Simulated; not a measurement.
# TiCd: unfolded bands, part 2 of 2

How much of the parent's band structure survives the superstructure in TiCd? Spin–orbit coupling is left out of the bands unless a step names it.

DFT, r2SCAN, plane-wave PAW, default files, scalar-relativistic.

So far: The structure; Unfolding onto the small cell.

### 2. Unfolding onto the small cell (continued)

Window up to 3.3 eV. Shell moments, by row:

```tsv
element	shell	occupied states an atom	centre of occupied part (eV)	rms width of occupied part (eV)	centre up to the window's top (eV)	rms width up to the window's top (eV)
Cd	5s	1.334	-4.942	2.467	-3.73	3.463
Cd	5p*	0.3749	-1.669	1.707	-0.05598	2.193
Cd	4d	9.958	-9.317	0.7553	-9.286	0.9509
Ti	4s	0.9584	-3.658	1.922	-2.692	2.757
Ti	4p*	0.3973	-1.715	1.708	-0.1187	2.212
Ti	3d	2.961	-1.53	1.176	0.6088	1.835
```

Broadened DOS, unweighted empty DOS against E, zero at the Fermi level; read off at these points:

E (eV), broadened DOS, unweighted empty DOS (states/eV/cell) and a bar:
```
    -0.93       0.00 
    -0.82       0.00 
    -0.72       0.00 
    -0.62       0.00 
    -0.53       0.02 
    -0.42       0.06 
    -0.33       0.16 #
    -0.23       0.37 ##
    -0.12       0.71 ####
    -0.03       1.20 ######
     0.07       1.77 #########
     0.17       2.36 ############
     0.28       2.90 ###############
     0.38       3.35 ##################
     0.47       3.71 ###################
     0.57       3.99 #####################
     0.68       4.26 ######################
     0.78       4.57 ########################
     0.88       4.96 ##########################
     0.97       5.39 ############################
     1.07       5.70 ##############################
     1.18       5.74 ##############################
     1.27       5.44 ############################
     1.38       4.94 ##########################
     1.48       4.43 #######################
     1.57       4.11 ######################
     1.68       4.02 #####################
     1.77       4.07 #####################
     1.88       4.16 ######################
     1.98       4.18 ######################
     2.08       4.07 #####################
     2.17       3.81 ####################
     2.27       3.47 ##################
     2.38       3.17 #################
     2.48       3.09 ################
     2.58       3.32 #################
     2.67       3.83 ####################
```

The spectra weight each projected shell by its atomic cross section (Dirac–Hartree–Slater) and angular factor, for linear light with the analyser at 10° from the polarisation. Broadening, on top of any smearing of the DOS itself: a Gaussian of 0.2 eV and a Lorentzian of 0.1 eV plus 0 times the binding energy (full widths), Fermi edge at 300 K. Curves are cut 10 eV under the photon energy, above any shell that the free atom's threshold puts out of reach, or at the lower edge of the window: 11.2 eV at 21.2 eV, 11.9 eV at 100 eV, 11.9 eV at 900 eV, 11.9 eV at 1486.7 eV and 11.9 eV at 5414.7 eV. A star in tables and legends marks shells that hold the states left over by the projection (4.6 % of the filled ones), a stand-in for orbitals that the files don't project on. Dipole terms alone, which is rough above 3 keV; no background, satellites or final-state effects.

Share of each shell in the spectrum's area (%), by photon energy:

```tsv
shell	21.2 eV	100 eV	900 eV	1486.7 eV	5414.7 eV
Cd 5s	0.1	1.4	1.6	2.4	12.2
Cd 4d	48.5	47.3	95.9	95.5	83.3
Ti 4s	1.3	1.2	0.8	1.1	3.5
Ti 3d	49.0	49.9	1.5	0.8	0.2
```

Cross sections used, in Mb an electron:

```tsv
shell	21.2 eV	100 eV	900 eV	1486.7 eV	5414.7 eV
Cd 5s	0.0084	0.020	8.8e-4	3.6e-4	3.2e-5
Cd 4d	0.96	0.086	0.0091	0.0026	4.5e-5
Ti 4s	0.081	0.022	6.1e-4	2.3e-4	1.3e-5
Ti 3d	2.5	0.44	5.9e-4	9.2e-5	4.4e-7
```

States with weight above 0.08 nearest the zero at Γ of the zone, within the window kept, -9.0 to 3.3 eV (levels that the program groups as degenerate share a row):

```tsv
E (eV)	weight, total
-8.87	0.79
-8.79	0.50
-5.25	0.21
-0.47	0.08
0.08	0.49
1.26	0.74
2.20	0.32
2.62	0.45
2.91	0.21
```

States with weight above 0.08 nearest the zero at X of the zone, within the window kept, -9.0 to 3.3 eV (levels that the program groups as degenerate share a row):

```tsv
E (eV)	weight, total
-8.87	0.45
-8.28	0.49
-2.27	0.46
-1.47	0.09
-1.45	0.34
0.73	0.87
0.78	0.35
2.23	0.09
2.23	0.39
```

States with weight above 0.08 nearest the zero at U of the zone, within the window kept, -9.0 to 3.3 eV (levels that the program groups as degenerate share a row):

```tsv
E (eV)	weight, total
-1.73	0.39
-1.39	0.36
-1.06	0.18
0.25	0.41
0.81	0.17
1.48	0.19
1.63	0.39
2.14	0.16
2.21	0.37
3.05	0.17
```

States with weight above 0.08 nearest the zero at K of the zone, within the window kept, -9.0 to 3.3 eV (levels that the program groups as degenerate share a row):

```tsv
E (eV)	weight, total
-1.30	0.45
-0.96	0.46
-0.74	0.50
0.66	0.19
0.85	0.16
1.28	0.21
1.62	0.14
1.72	0.20
2.78	0.36
3.20	0.31
```

At the Fermi level the DOS is 2.10 states/eV a cell, and on the broadened curves Ti 3d holds 75 % of the total there.

### 3. Results

| Quantity | Value |
| --- | --- |
| least gap of the main run, on its meshes and path | under 0.05 eV or none |
| weight of the stored levels near the edges (6 eV each way at most) held by levels of under half a state | 85 %, in 11.6 levels a point |
| strongest listed peak within 13 eV of the zero, at 1486.7 eV | 8.9 eV binding, mostly Cd 4d |
| strongest listed peak within 13 eV of the zero, at 21.2 eV | 8.9 eV binding, mostly Cd 4d |
| Cd 4d centre of the filled part | -9.32 eV (10.0 states an atom) |

In words: In TiCd, 2 % of the unfolded weight of the stored levels near the edges (6 eV each way at most) lies in levels of weight 0.8 or more, which follow one band of the small cell, and 85 % in levels under 0.5; close or degenerate levels can share a band's weight without a visible splitting, and the cell has no clear gap on its mesh. At 21.2 eV the valence spectrum has its highest listed peaks within 10.8 eV at 0.5 eV (Ti 3d), 1.1 eV (Ti 3d), 2.2 eV (Ti 3d), 8.9 eV (Cd 4d) and 9.9 eV (Cd 4d). At 1486.7 eV the valence spectrum has its highest listed peaks within 11.5 eV at 8.9 eV (Cd 4d) and 9.9 eV (Cd 4d). The shell named is the one with most of the intensity, cross sections included, not always the one with most states there. In the main run, from 1486.7 eV towards hard X-rays the Cd 5s share grows by 10 points, as its cross section falls more slowly with photon energy than those of the shells it gains on. Semilocal functionals put filled localised shells such as Cd 4d too near the top of the filled states. Spin–orbit coupling is left out, which matters for the heavy atoms here. The small cell is a construct: the lattice that results if the sites told apart by the superstructure are taken as alike. No such crystal need exist. Point labels of the unfolded spectra are those of the small cell's ideal zone; band tables of other cells use their own zones, and a strained cell shifts the points a little. In an ordered cell, fractional weights come from the new period, which folds the small cell's bands onto each other and mixes them.

The run (SCF, states at listed k-points, bands and DOS, r2SCAN, TiCd, 4 atoms, k-mesh 12×12×4, cutoff 500 eV, dense mesh 16×16×6) took 6.8 s on 4 threads of AMD EPYC 9R45 (Zen 5), shared host.

[Logs are printed without paths, hosts, clocks, repeated set-up lines and the standing remarks that a program may print on its own settings, such as how far it seeks lower states.]

[Hosts, paths, dates, database ids (printed as entryN), source tags and the programs' standing remarks are cut or masked in the printed files.]

[Maps of the electrostatic potential energy from the program leave out the sawtooth potential of an applied field or a dipole correction, so their vacuum need not be flat; work functions include it.]
